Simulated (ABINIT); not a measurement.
**Beyond one shot: LiTaO3 (R3c)**

How far does self-consistency move the gap of LiTaO3 (R3c)?

Calculated with ABINIT 10.8.3; LDA and many-body steps on it, plane waves.

Report form: the programs' logs are mostly left out.

## 1. The structure

Symmetry: R3c, No. 161, trigonal system. Conventional cell: a = 5.154 Å, b = 5.154 Å, c = 13.783 Å, α = 90.00°, β = 90.00°, γ = 120.00°. Nearest to Li lie 6 O at 2.04 to 2.31 Å. Nearest to Ta lie 6 O at 1.91 to 2.07 Å. O has 2 Ta at 1.91 to 2.07 Å and 2 Li at 2.04 to 2.31 Å nearest. Farther neighbours and most contacts between anions are not listed.

The cell and positions come from the Crystallography Open Database and are kept as given unless a step says otherwise. Spin-orbit coupling is left out unless a step names it.

## 2. Empty states on the mesh, 2×2×2 mesh, 114 bands

This step: ABINIT 10.8.3; DFT, LDA, plane waves, norm-conserving pseudopotentials.

The sums over transitions need many empty states on a uniform mesh; this step solves for them.

Input file run.abi:

```
acell 3*1.0 Angstrom
rprim 
  2.576999999999 1.487831643701 4.594333333300
  -2.576999999999 1.487831643701 4.594333333300
  -0.000000000000 -2.975663287402 4.594333333300
ntypat 3
znucl 3 73 8
natom 10
typat 1 1 2 2 3 3 3 3 3 3
xred 
  0.280800000000 0.280800000000 0.280800000000
  0.780800000000 0.780800000000 0.780800000000
  0.000900000000 0.000900000000 0.000900000000
  0.500900000000 0.500900000000 0.500900000000
  0.119270000000 0.363700000000 0.726430000000
  0.726430000000 0.119270000000 0.363700000000
  0.363700000000 0.726430000000 0.119270000000
  0.226430000000 0.863700000000 0.619270000000
  0.863700000000 0.619270000000 0.226430000000
  0.619270000000 0.226430000000 0.863700000000
pp_dirpath "pseudos"
pseudos "Li.upf, Ta.upf, O.upf"
ecut 36
ngkpt 2 2 2
nshiftk 1
shiftk 0 0 0
kptopt 1
chksymbreak 0
iscf -2
irdden 1
istwfk *1
nband 114
nbdbuf 10
tolwfr 1e-09
nstep 60
prtvol 0
indata_prefix "in"
outdata_prefix "out"
tmpdata_prefix "tmp"
```

Launch:

```sh
$ OMP_NUM_THREADS=1 mpirun -n 4 abinit run.abi > log
```

The job ended after 38 s (4 MPI ranks of Arm Neoverse V1, shared host; peak memory 0.41 GiB).

This step gave:

* gap: 3.817 eV
* k of the valence top: 0, 0, 0
* k of the conduction bottom: 0, 0, 0
* least direct gap: 3.817 eV
* k points computed: 4
* lowest point of the top converged band, above the valence top: 38.36 eV

On this mesh the gap is 3.817 eV.

The density comes from a self-consistent run that is not shown.

## 3. Screening, 2×2×2 mesh, 104 bands, screening to 106.1 eV

The RPA dielectric matrix is built and inverted for each q.

This step: RPA screening on LDA, plane waves, norm-conserving pseudopotentials.

Changes to run.abi since step 2:

```diff
@@ -28,10 +28,11 @@
 chksymbreak 0
-iscf -2
-irdden 1
 istwfk *1
-nband 114
-nbdbuf 10
-tolwfr 1e-09
-nstep 60
-prtvol 0
+occopt 1
+irdwfk 1
+optdriver 3
+nband 104
+ecuteps 3.9
+inclvkb 2
+awtr 1
+symchi 1
 indata_prefix "in"
```

Elapsed: 41 s, on 4 MPI ranks; peak memory 1.7 GiB.

This step gave:

```
ε∞ with local fields, on this mesh, along the program's q direction : 5.261
the same without local fields                                       : 5.675
plasma frequency                                                    : 29.78 eV
plane waves in the screening matrix                                 : 277
```

Local fields lower ε∞ by 7 %. On a Γ-centred mesh this coarse the value itself is usually too large, while a short band sum pulls it down.

## 4. G0W0

The self-energy is evaluated for the states that the input lists, and the levels follow from it, in one-shot runs by the linearised quasiparticle equation.

This step: G0W0 on LDA, plane waves, norm-conserving pseudopotentials.

Changes to run.abi since step 3:

```diff
@@ -31,8 +31,15 @@
 irdwfk 1
-optdriver 3
+optdriver 4
 nband 104
+gwcalctyp 0
+ecutsigx 36
+symsigma 1
+nkptgw 1
+kptgw 
+  0.0000000000 0.0000000000 0.0000000000
+bdgw 
+  33 36
 ecuteps 3.9
-inclvkb 2
-awtr 1
-symchi 1
+irdscr 1
+ppmodel 1
 indata_prefix "in"
```

The job ended after 5.6 s (4 MPI ranks; peak memory 0.84 GiB; 22 s of CPU time).

Numbers from this step:

| Quantity | Value |
| --- | --- |
| G0W0 gap on the points computed | 5.889 eV |
| starting gap on the mesh | 3.817 eV |
| k of the valence top | 0, 0, 0 |
| k of the conduction bottom | 0, 0, 0 |
| Z at the valence top | 0.785 |
| Z at the conduction bottom | 0.834 |
| least direct G0W0 gap on the computed points | 5.889 eV |

The gap on the mesh goes from 3.82 eV to 5.89 eV, a correction of +2.07 eV.

## 5. evGW0, cycle 1

This step: evGW0 on LDA, plane waves, norm-conserving pseudopotentials.

Changes to run.abi since step 4:

```diff
@@ -33,10 +33,16 @@
 nband 104
-gwcalctyp 0
+gwcalctyp 10
 ecutsigx 36
 symsigma 1
-nkptgw 1
+nkptgw 4
 kptgw 
   0.0000000000 0.0000000000 0.0000000000
+  0.5000000000 0.0000000000 0.0000000000
+  0.5000000000 0.5000000000 0.0000000000
+  0.5000000000 0.5000000000 0.5000000000
 bdgw 
-  33 36
+  17 46
+  17 46
+  17 46
+  17 46
 ecuteps 3.9
```

Wall time 88 s (4 MPI ranks); peak memory 2.7 GiB; 5.9 min of CPU time.

Numbers from this step:

```
quasiparticle gap on the mesh                         : 6.289 eV
gap of the density functional on the mesh             : 3.817 eV
k of the valence top                                  : 0, 0, 0
k of the conduction bottom                            : 0, 0, 0
Z at the valence top                                  : 0.785
Z at the conduction bottom                            : 0.834
least direct quasiparticle gap on the computed points : 6.289 eV
```

Against G0W0 in ABINIT (2×2×2 mesh, 104 bands, screening to 106.1 eV, Godby-Needs plasmon pole), the gap moves by +0.400 eV. This first cycle still uses the starting levels; it takes the full correction, at all points of the mesh, and its linearised value is 5.889 eV.

## 6. evGW0, cycle 2

The corrected levels of the last cycle go back in.

Changes to run.abi since step 5:

```diff
@@ -50,2 +50,3 @@
 ppmodel 1
+irdqps 1
 indata_prefix "in"
```

The job ended after 88 s (4 MPI ranks; peak memory 2.7 GiB).

This step gave:

```yaml
quasiparticle_gap_on_the_mesh: 6.151 eV
gap_of_the_density_functional_on_the_mesh: 3.817 eV
k_of_the_valence_top: 0, 0, 0
k_of_the_conduction_bottom: 0, 0, 0
least_direct_quasiparticle_gap_on_the_computed_points: 6.151 eV
```

Against the cycle before, the gap moves by −0.138 eV.

## 7. evGW0, cycle 3

run.abi is that of step 6.

The job ended after 88 s (4 MPI ranks; peak memory 2.7 GiB; 5.8 min of CPU time).

Numbers from this step:

| Item | Value |
| --- | --- |
| quasiparticle gap on the mesh | 6.155 eV |
| gap of the density functional on the mesh | 3.817 eV |
| k of the valence top | 0, 0, 0 |
| k of the conduction bottom | 0, 0, 0 |
| least direct quasiparticle gap on the computed points | 6.155 eV |

Against the cycle before, the gap moves by +0.004 eV.

## 8. Screening, 2×2×2 mesh, 104 bands, screening to 106.1 eV

This step: RPA screening on LDA, plane waves, norm-conserving pseudopotentials.

Changes to run.abi since step 7:

```diff
@@ -31,22 +31,13 @@
 irdwfk 1
-optdriver 4
+optdriver 3
 nband 104
+ecuteps 3.9
+inclvkb 2
+awtr 1
+symchi 1
 gwcalctyp 10
-ecutsigx 36
-symsigma 1
-nkptgw 4
-kptgw 
-  0.0000000000 0.0000000000 0.0000000000
-  0.5000000000 0.0000000000 0.0000000000
-  0.5000000000 0.5000000000 0.0000000000
-  0.5000000000 0.5000000000 0.5000000000
-bdgw 
-  17 46
-  17 46
-  17 46
-  17 46
-ecuteps 3.9
-irdscr 1
-ppmodel 1
-irdqps 1
+mbpt_sciss 2.374 eV
+nqptdm 1
+qptdm 
+  0 0 0
 indata_prefix "in"
```

It took 31 s on 4 MPI ranks; peak memory 1.7 GiB; 2.1 min of CPU time.

This step gave:

- ε∞ with local fields, on this mesh, along the program's q direction: 4.24
- the same without local fields: 4.507
- plasma frequency: 29.78 eV
- plane waves in the screening matrix: 277

This screening uses the functional's bands under a rigid shift, the mean opening of the cycle before.

## 9. Screening, 2×2×2 mesh, 104 bands, screening to 106.1 eV

This step: RPA screening on LDA from quasiparticle energies, plane waves, norm-conserving pseudopotentials.

Changes to run.abi since step 8:

```diff
@@ -37,7 +37,9 @@
 symchi 1
+irdqps 1
 gwcalctyp 10
-mbpt_sciss 2.374 eV
-nqptdm 1
+nqptdm 3
 qptdm 
-  0 0 0
+  0.5000000000 0.0000000000 0.0000000000
+  0.5000000000 0.5000000000 0.0000000000
+  0.5000000000 0.5000000000 0.5000000000
 indata_prefix "in"
```

Input file mrgscr.stdin:

```
2
merged
q0_SCR
out_SCR
1
```

Launch:

```sh
$ OMP_NUM_THREADS=1 mpirun -n 4 abinit run.abi > log; mrgscr < mrgscr.stdin
```

Run time: 15 s. Hardware: 4 MPI ranks; peak memory 1.2 GiB; 61 s of CPU time.

This step gave:

```
plasma frequency                    : 29.78 eV
plane waves in the screening matrix : 277
```

This screening reads the quasiparticle levels of the cycle before.

## 10. evGW, cycle 1

This step: evGW on LDA, plane waves, norm-conserving pseudopotentials.

Changes to run.abi since step 9:

```diff
@@ -31,12 +31,10 @@
 irdwfk 1
-optdriver 3
+optdriver 4
 nband 104
-ecuteps 3.9
-inclvkb 2
-awtr 1
-symchi 1
-irdqps 1
 gwcalctyp 10
-nqptdm 3
-qptdm 
+ecutsigx 36
+symsigma 1
+nkptgw 4
+kptgw 
+  0.0000000000 0.0000000000 0.0000000000
   0.5000000000 0.0000000000 0.0000000000
@@ -44,2 +42,11 @@
   0.5000000000 0.5000000000 0.5000000000
+bdgw 
+  17 46
+  17 46
+  17 46
+  17 46
+ecuteps 3.9
+irdscr 1
+ppmodel 1
+irdqps 1
 indata_prefix "in"
```

Launch:

```sh
$ OMP_NUM_THREADS=1 mpirun -n 4 abinit run.abi > log
```

It took 93 s on 4 MPI ranks; peak memory 2.7 GiB.

This step gave:

| Property | Result |
| --- | --- |
| quasiparticle gap on the mesh | 6.628 eV |
| gap of the density functional on the mesh | 3.817 eV |
| k of the valence top | 0, 0, 0 |
| k of the conduction bottom | 0, 0, 0 |
| least direct quasiparticle gap on the computed points | 6.628 eV |

Against G0W0 in ABINIT (2×2×2 mesh, 104 bands, screening to 106.1 eV, Godby-Needs plasmon pole), the gap moves by +0.739 eV.

## 11. Screening, 2×2×2 mesh, 104 bands, screening to 106.1 eV

This step: RPA screening on LDA, plane waves, norm-conserving pseudopotentials.

Changes to run.abi since step 10:

```diff
@@ -31,22 +31,13 @@
 irdwfk 1
-optdriver 4
+optdriver 3
 nband 104
+ecuteps 3.9
+inclvkb 2
+awtr 1
+symchi 1
 gwcalctyp 10
-ecutsigx 36
-symsigma 1
-nkptgw 4
-kptgw 
-  0.0000000000 0.0000000000 0.0000000000
-  0.5000000000 0.0000000000 0.0000000000
-  0.5000000000 0.5000000000 0.0000000000
-  0.5000000000 0.5000000000 0.5000000000
-bdgw 
-  17 46
-  17 46
-  17 46
-  17 46
-ecuteps 3.9
-irdscr 1
-ppmodel 1
-irdqps 1
+mbpt_sciss 2.859 eV
+nqptdm 1
+qptdm 
+  0 0 0
 indata_prefix "in"
```

It took 32 s on 4 MPI ranks; peak memory 1.7 GiB.

Numbers from this step:

```yaml
eps_infinity_with_local_fields_on_this_mesh_along_the_program_s_q_direction: 4.096
the_same_without_local_fields: 4.344
plasma_frequency: 29.78 eV
plane_waves_in_the_screening_matrix: 277
```

This screening uses the functional's bands under a rigid shift, the mean opening of the cycle before.

## 12. Screening, 2×2×2 mesh, 104 bands, screening to 106.1 eV

This step: RPA screening on LDA from quasiparticle energies, plane waves, norm-conserving pseudopotentials.

Changes to run.abi since step 11:

```diff
@@ -37,7 +37,9 @@
 symchi 1
+irdqps 1
 gwcalctyp 10
-mbpt_sciss 2.859 eV
-nqptdm 1
+nqptdm 3
 qptdm 
-  0 0 0
+  0.5000000000 0.0000000000 0.0000000000
+  0.5000000000 0.5000000000 0.0000000000
+  0.5000000000 0.5000000000 0.5000000000
 indata_prefix "in"
```

mrgscr.stdin is that of step 9.

Launch:

```sh
$ OMP_NUM_THREADS=1 mpirun -n 4 abinit run.abi > log; mrgscr < mrgscr.stdin
```

Elapsed: 16 s, on 4 MPI ranks; peak memory 1.2 GiB; 63 s of CPU time.

Numbers from this step:

* plasma frequency: 29.78 eV
* plane waves in the screening matrix: 277

This screening reads the quasiparticle levels of the cycle before.

## 13. evGW, cycle 2

This step: evGW on LDA, plane waves, norm-conserving pseudopotentials.

Changes to run.abi since step 12:

```diff
@@ -31,12 +31,10 @@
 irdwfk 1
-optdriver 3
+optdriver 4
 nband 104
-ecuteps 3.9
-inclvkb 2
-awtr 1
-symchi 1
-irdqps 1
 gwcalctyp 10
-nqptdm 3
-qptdm 
+ecutsigx 36
+symsigma 1
+nkptgw 4
+kptgw 
+  0.0000000000 0.0000000000 0.0000000000
   0.5000000000 0.0000000000 0.0000000000
@@ -44,2 +42,11 @@
   0.5000000000 0.5000000000 0.5000000000
+bdgw 
+  17 46
+  17 46
+  17 46
+  17 46
+ecuteps 3.9
+irdscr 1
+ppmodel 1
+irdqps 1
 indata_prefix "in"
```

Launch:

```sh
$ OMP_NUM_THREADS=1 mpirun -n 4 abinit run.abi > log
```

Wall time 86 s (4 MPI ranks); peak memory 2.7 GiB; 5.7 min of CPU time.

Numbers from this step:

- quasiparticle gap on the mesh: 6.696 eV
- gap of the density functional on the mesh: 3.817 eV
- k of the valence top: 0, 0, 0
- k of the conduction bottom: 0, 0, 0
- least direct quasiparticle gap on the computed points: 6.696 eV

Against the cycle before, the gap moves by +0.068 eV.

## 14. Screening, 2×2×2 mesh, 104 bands, screening to 106.1 eV

This step: RPA screening on LDA, plane waves, norm-conserving pseudopotentials.

Changes to run.abi since step 13:

```diff
@@ -31,22 +31,13 @@
 irdwfk 1
-optdriver 4
+optdriver 3
 nband 104
+ecuteps 3.9
+inclvkb 2
+awtr 1
+symchi 1
 gwcalctyp 10
-ecutsigx 36
-symsigma 1
-nkptgw 4
-kptgw 
-  0.0000000000 0.0000000000 0.0000000000
-  0.5000000000 0.0000000000 0.0000000000
-  0.5000000000 0.5000000000 0.0000000000
-  0.5000000000 0.5000000000 0.5000000000
-bdgw 
-  17 46
-  17 46
-  17 46
-  17 46
-ecuteps 3.9
-irdscr 1
-ppmodel 1
-irdqps 1
+mbpt_sciss 2.925 eV
+nqptdm 1
+qptdm 
+  0 0 0
 indata_prefix "in"
```

It took 30 s on 4 MPI ranks; peak memory 1.7 GiB.

This step gave:

| Quantity | Value |
| --- | --- |
| ε∞ with local fields, on this mesh, along the program's q direction | 4.077 |
| the same without local fields | 4.324 |
| plasma frequency | 29.78 eV |
| plane waves in the screening matrix | 277 |

This screening uses the functional's bands under a rigid shift, the mean opening of the cycle before.

## 15. Screening, 2×2×2 mesh, 104 bands, screening to 106.1 eV

This step: RPA screening on LDA from quasiparticle energies, plane waves, norm-conserving pseudopotentials.

Changes to run.abi since step 14:

```diff
@@ -37,7 +37,9 @@
 symchi 1
+irdqps 1
 gwcalctyp 10
-mbpt_sciss 2.925 eV
-nqptdm 1
+nqptdm 3
 qptdm 
-  0 0 0
+  0.5000000000 0.0000000000 0.0000000000
+  0.5000000000 0.5000000000 0.0000000000
+  0.5000000000 0.5000000000 0.5000000000
 indata_prefix "in"
```

mrgscr.stdin is that of step 12.

Launch:

```sh
$ OMP_NUM_THREADS=1 mpirun -n 4 abinit run.abi > log; mrgscr < mrgscr.stdin
```

It took 13 s on 4 MPI ranks; peak memory 1.2 GiB; 51 s of CPU time.

Numbers from this step:

| Quantity | Value |
| --- | --- |
| plasma frequency | 29.78 eV |
| plane waves in the screening matrix | 277 |

This screening reads the quasiparticle levels of the cycle before.

## 16. evGW, cycle 3

This step: evGW on LDA, plane waves, norm-conserving pseudopotentials.

Changes to run.abi since step 15:

```diff
@@ -31,12 +31,10 @@
 irdwfk 1
-optdriver 3
+optdriver 4
 nband 104
-ecuteps 3.9
-inclvkb 2
-awtr 1
-symchi 1
-irdqps 1
 gwcalctyp 10
-nqptdm 3
-qptdm 
+ecutsigx 36
+symsigma 1
+nkptgw 4
+kptgw 
+  0.0000000000 0.0000000000 0.0000000000
   0.5000000000 0.0000000000 0.0000000000
@@ -44,2 +42,11 @@
   0.5000000000 0.5000000000 0.5000000000
+bdgw 
+  17 46
+  17 46
+  17 46
+  17 46
+ecuteps 3.9
+irdscr 1
+ppmodel 1
+irdqps 1
 indata_prefix "in"
```

Launch:

```sh
$ OMP_NUM_THREADS=1 mpirun -n 4 abinit run.abi > log
```

The job ended after 86 s (4 MPI ranks; peak memory 2.7 GiB; 5.7 min of CPU time).

This step gave:

* quasiparticle gap on the mesh: 6.703 eV
* gap of the density functional on the mesh: 3.817 eV
* k of the valence top: 0, 0, 0
* k of the conduction bottom: 0, 0, 0
* least direct quasiparticle gap on the computed points: 6.703 eV

Against the cycle before, the gap moves by +0.007 eV.

## 17. The runs together

Times are wall times on 4 MPI ranks of Arm Neoverse V1, shared host, good to a factor of about two. A run's time includes the screening step that it read.

| run | mesh | bands | screening cutoff (eV) | DFT gap (eV) | gap on the mesh (eV) | direct (eV) | ε∞ used | time |
| --- | --- | --- | --- | --- | --- | --- | --- | --- |
| G0W0 | 2×2×2 | 104 | 106.1 | 3.817 | 5.889 | 5.889 | 5.26 | 47 s |
| evGW0, cycle 1 | 2×2×2 | 104 | 106.1 | 3.817 | 6.289 | 6.289 | 5.26 | 2.2 min |
| evGW0, cycle 2 | 2×2×2 | 104 | 106.1 | 3.817 | 6.151 | 6.151 | 5.26 | 2.2 min |
| evGW0, cycle 3 | 2×2×2 | 104 | 106.1 | 3.817 | 6.155 | 6.155 | 5.26 | 2.2 min |
| evGW, cycle 1 | 2×2×2 | 104 | 106.1 | 3.817 | 6.628 | 6.628 | 4.24 | 2.3 min |
| evGW, cycle 2 | 2×2×2 | 104 | 106.1 | 3.817 | 6.696 | 6.696 | 4.10 | 2.2 min |
| evGW, cycle 3 | 2×2×2 | 104 | 106.1 | 3.817 | 6.703 | 6.703 | 4.08 | 2.1 min |

## 18. Results

| Property | Result |
| --- | --- |
| G0W0 | 5.889 eV |
| evGW0, cycle 1 | 6.289 eV |
| evGW0, cycle 2 | 6.151 eV |
| evGW0, cycle 3 | 6.155 eV |
| evGW, cycle 1 | 6.628 eV |
| evGW, cycle 2 | 6.696 eV |
| evGW, cycle 3 | 6.703 eV |
| known limits | not at the basis limit; no spin-orbit coupling; coarse k mesh |

**Reading.** Only the bands that the input lists are updated; the others, empty or deep, keep the functional's energies or take a rigid shift. The evGW loop starts from the last levels of evGW0, so its cycles and time come on top of those. evGW0 ends at 6.16 eV, +0.27 eV from G0W0, after 3 cycles that took 4.4 min beside the first screening; the last moved the gap by 0.004 eV. evGW ends at 6.70 eV, +0.81 eV from G0W0, after 3 cycles that took 6.7 min beside the first screening; the last moved the gap by 0.007 eV. The first cycle of evGW0 takes the full correction, without the factor Z, so it overshoots the one-shot value. Bands and cutoff are finite, so the gap is not at the basis limit. The miss can reach some tenths of an eV and take either sign; the mesh is an error of its own. The 2×2×2 mesh is coarse for this cell, which bears on the long-range parts of exchange and screening. In the updated screening the q = 0 part is built from Kohn-Sham bands under a rigid shift, the other q from the quasiparticle levels. The many-body steps are scalar-relativistic: spin-orbit coupling is not in them.

[Paths, hosts, dates, memory and timing lines, banners, echoed tables and standing remarks are left out of the program output.]

[Logs are printed without paths, hosts, clocks, repeated set-up lines and the standing remarks that a program may print on its own settings, such as how far it seeks lower states.]

[Runs of the session that timed out or met a known fault of the program may be left out.]

[Hosts, paths, dates, database ids (printed as entryN), source tags and the programs' standing remarks are cut or masked in the printed files.]

[G0W0 gaps are taken among the corrected bands and points alone; a level outside them can change the order at an edge.]

[Where the unnamed code stands beside ABINIT at settings called matched, ABINIT's density can come from a denser mesh and the files from another edition; pairs whose starting gaps differed by over 0.03 eV were left out, so agreement reads better than it is.]
